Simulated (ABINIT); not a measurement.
# SnS (Aem2): Bethe-Salpeter spectra with ABINIT, part 2 of 2

Aim: the absorption spectrum of SnS (Aem2) with electron-hole interaction, and what each part of the kernel does.

ABINIT 10.8.3; LDA and many-body steps on it, plane waves. Known limits of the many-body steps: not at the basis limit; exchange with frozen shells missing; no spin-orbit coupling; coarse k mesh; bindings not settled in the k mesh.

So far. Step 7 (Beyond Tamm-Dancoff): The lowest state lies at 1.680 eV, 0.709 eV under the direct gap. Step 10 (Empty states on the mesh, 1×4×4 mesh, 36 bands): On this mesh the gap is 1.710 eV.

## Step 12: Empty states on the mesh, 2×4×4 mesh, 36 bands

This step: DFT, LDA, plane waves, norm-conserving pseudopotentials.

run.abi

```
acell 3*1.0 Angstrom
rprim 
  11.015137520000 0.000000000000 0.000000000000
  0.000000000000 2.891298841000 2.939976987200
  0.000000000000 -2.891298841000 2.939976987200
ntypat 2
znucl 50 16
natom 4
typat 1 1 2 2
xred 
  0.133134640000 0.237316220000 0.737316220000
  0.866865360000 0.737316220000 0.237316220000
  0.097744020000 0.786683780000 0.286683780000
  0.902255980000 0.286683780000 0.786683780000
pp_dirpath "pseudos"
pseudos "Sn.upf, S.upf"
ecut 32
ngkpt 2 4 4
nshiftk 1
shiftk 0.11 0.21 0.31
kptopt 3
chksymbreak 0
iscf -2
irdden 1
istwfk *1
nband 36
nbdbuf 4
tolwfr 1e-09
nstep 60
prtvol 0
indata_prefix "in"
outdata_prefix "out"
tmpdata_prefix "tmp"
```

Command:

```console
$ OMP_NUM_THREADS=1 mpirun -n 4 abinit run.abi > log
```

Run time: 64 s. Hardware: 4 MPI ranks of Intel Xeon Platinum 8488C (Sapphire Rapids), shared host; peak memory 0.55 GiB; 4.3 min of CPU time.

Numbers from this step:

```
gap                                                           : 1.650 eV
k of the valence top                                          : 0.055, 0.0525, 0.0775
k of the conduction bottom                                    : -0.445, 0.0525, 0.0775
least direct gap                                              : 1.654 eV
k points computed                                             : 32
lowest point of the top converged band, above the valence top : 8.206 eV
```

On this mesh the gap is 1.650 eV.

## Step 13: Denser, shifted k mesh (2×4×4)

This step: Bethe-Salpeter equation on LDA with a scissors shift, plane waves, norm-conserving pseudopotentials.

run.abi: that of step 12 with these lines changed.

```diff
@@ -22,10 +22,23 @@
 chksymbreak 0
-iscf -2
+istwfk *1
+occopt 1
+irdwfk 1
+optdriver 99
+bs_calctype 1
+mbpt_sciss 0.789 eV
+bs_loband 14
+nband 28
+bs_exchange_term 1
+bs_coulomb_term 21
+bs_coupling 0
+bs_algorithm 2
+bs_freq_mesh 0 8 0.05 eV
+zcut 0.15 eV
+ecuteps 3
+ecutwfn 16
+inclvkb 2
+mdf_epsinf 6.62
 irdden 1
-istwfk *1
-nband 36
-nbdbuf 4
-tolwfr 1e-09
-nstep 60
-prtvol 0
+bs_haydock_niter 300
+bs_haydock_tol -0.02 0
 indata_prefix "in"
```

Run time: 3.9 min. Hardware: 4 MPI ranks; peak memory 1.5 GiB; 15 min of CPU time.

Numbers from this step:

```yaml
direct_gap_of_the_transition_levels: 2.443 eV
transitions_in_the_window: 1792
coulomb_term_of_one_mesh_cell: 0.3400 eV
```

## Step 14: Negative scissors

run.abi: that of step 13 with these lines changed.

```diff
@@ -17,6 +17,6 @@
 ecut 32
-ngkpt 2 4 4
+ngkpt 1 2 2
 nshiftk 1
-shiftk 0.11 0.21 0.31
-kptopt 3
+shiftk 0 0 0
+kptopt 1
 chksymbreak 0
@@ -27,18 +27,15 @@
 bs_calctype 1
-mbpt_sciss 0.789 eV
-bs_loband 14
-nband 28
+mbpt_sciss -3.0 eV
+bs_loband 17
+nband 24
 bs_exchange_term 1
-bs_coulomb_term 21
+bs_coulomb_term 11
 bs_coupling 0
-bs_algorithm 2
-bs_freq_mesh 0 8 0.05 eV
+bs_algorithm 1
+bs_freq_mesh 0 2 0.05 eV
 zcut 0.15 eV
-ecuteps 3
+ecuteps 3.6
 ecutwfn 16
 inclvkb 2
-mdf_epsinf 6.62
-irdden 1
-bs_haydock_niter 300
-bs_haydock_tol -0.02 0
+irdscr 1
 indata_prefix "in"
```

Elapsed: 4.4 s, on 4 MPI ranks; peak memory 0.41 GiB.

The run ended normally, though the input holds a fault or crude settings.

The fault put into this input: negative scissors.

## Step 15: The runs together

Times are wall times on 4 MPI ranks of Intel Xeon Platinum 8488C (Sapphire Rapids), shared host, good to a factor of about two.

```csv
run,mesh,transitions,broadening (eV),direct gap (eV),lowest state (eV),binding (eV),mesh cell's term (eV),tallest peak (eV),height,time
excitons,1×2×2,224,0.15,2.389,1.699,0.690,0.680,3.20,17.9,8.4 s
triplet (no exchange term),1×2×2,144,0.15,2.389,1.483,0.906,0.680,-,-,6 s
beyond Tamm-Dancoff,1×2×2,144,0.15,2.389,1.680,0.709,0.680,3.20,17.2,7.2 s
RPA with local fields (no direct term),1×2×2,224,0.15,2.389,-,-,-,4.15,7.44,5.7 s
model screening,1×2×2,224,0.15,2.389,-,-,0.680,3.25,18.8,8.9 s
"denser, shifted k mesh (1×4×4)",1×4×4,896,0.15,2.544,-,-,0.428,2.55,12.4,63 s
"denser, shifted k mesh (2×4×4)",2×4×4,1792,0.15,2.443,-,-,0.340,2.55,12.3,3.9 min
```

## Step 16: Summary of results

| Item | Value |
| --- | --- |
| excitons | lowest state 1.699 eV (not settled in the k mesh) |
| triplet (no exchange term) | lowest state 1.483 eV (not settled in the k mesh) |
| beyond Tamm-Dancoff | lowest state 1.680 eV (not settled in the k mesh) |
| RPA with local fields (no direct term) | tallest peak 4.2 eV |
| model screening | tallest peak 3.2 eV |
| denser, shifted k mesh (1×4×4) | tallest peak 2.5 eV |
| denser, shifted k mesh (2×4×4) | tallest peak 2.5 eV |

What this shows: On the 1×2×2 mesh the lowest exciton lies at 1.699 eV, 0.690 eV below the direct gap; one cell of the mesh carries a screened Coulomb term of 0.68 eV by a cubic estimate, rough for this lattice, so this binding is not shown settled. Triplet (no exchange term), against «excitons (1×2×2)»: the lowest state moves by −0.216 eV (keys changed: bs_loband, nband, bs_exchange_term and bs_freq_mesh). Triplets are dark. Beyond Tamm-Dancoff, against «excitons (1×2×2)»: the lowest state moves by −0.019 eV (keys changed: bs_loband, nband, bs_coupling and bs_freq_mesh). RPA with local fields (no direct term), against «excitons (1×2×2)»: the tallest peak goes from 3.20 eV to 4.15 eV (keys changed: bs_coulomb_term, bs_algorithm, bs_haydock_niter and bs_haydock_tol). Model screening, against «excitons (1×2×2)»: the tallest peak goes from 3.20 eV to 3.25 eV (keys changed: bs_coulomb_term, bs_algorithm, irdscr, mdf_epsinf, irdden, bs_haydock_niter and bs_haydock_tol). Denser, shifted k mesh (1×4×4), against «model screening (1×2×2)»: the tallest peak goes from 3.25 eV to 2.55 eV (keys changed: ngkpt, shiftk, kptopt, bs_freq_mesh and ecuteps). Denser, shifted k mesh (2×4×4), against «denser, shifted k mesh (1×4×4)»: the tallest peak stays (keys changed: ngkpt and bs_freq_mesh). For «beyond Tamm-Dancoff» the program prints the energy to 0.01 eV alone, so further digits and smaller shifts mean nothing. A rigid shift treats all transitions alike. In the G0W0 table the openings from the upper filled bands to the empty bands at the same k run from +0.73 to +1.17 eV (median +0.95), where the shift is +0.79 eV, so peaks stand off by such differences. Lines within a few meV of each other can be one level split by numerical noise, or distinct levels. Screening is static and electronic alone, and only transitions inside the band window count. The 1×2×2 mesh is coarse for this cell, which bears on the long-range parts of exchange and screening. The norm-conserving file of at least one element keeps a d shell over frozen s and p shells of the same row. Exchange with those shells is missing from the self-energy, an error of 0.3 to 0.9 eV in cases checked, whose sign depends on which edge lies on those atoms. The many-body steps are scalar-relativistic: spin-orbit coupling is not in them.

[Paths, hosts, dates, memory and timing lines, banners, echoed tables and standing remarks are left out of the program output.]

[Logs are printed without paths, hosts, clocks, repeated set-up lines and the standing remarks that a program may print on its own settings, such as how far it seeks lower states.]

[Runs of the session that timed out or met a known fault of the program may be left out.]

[Hosts, paths, dates, database ids (printed as entryN), source tags and the programs' standing remarks are cut or masked in the printed files.]

[G0W0 gaps are taken among the corrected bands and points alone; a level outside them can change the order at an edge.]

[Where the unnamed code stands beside ABINIT at settings called matched, ABINIT's density can come from a denser mesh and the files from another edition; pairs whose starting gaps differed by over 0.03 eV were left out, so agreement reads better than it is.]
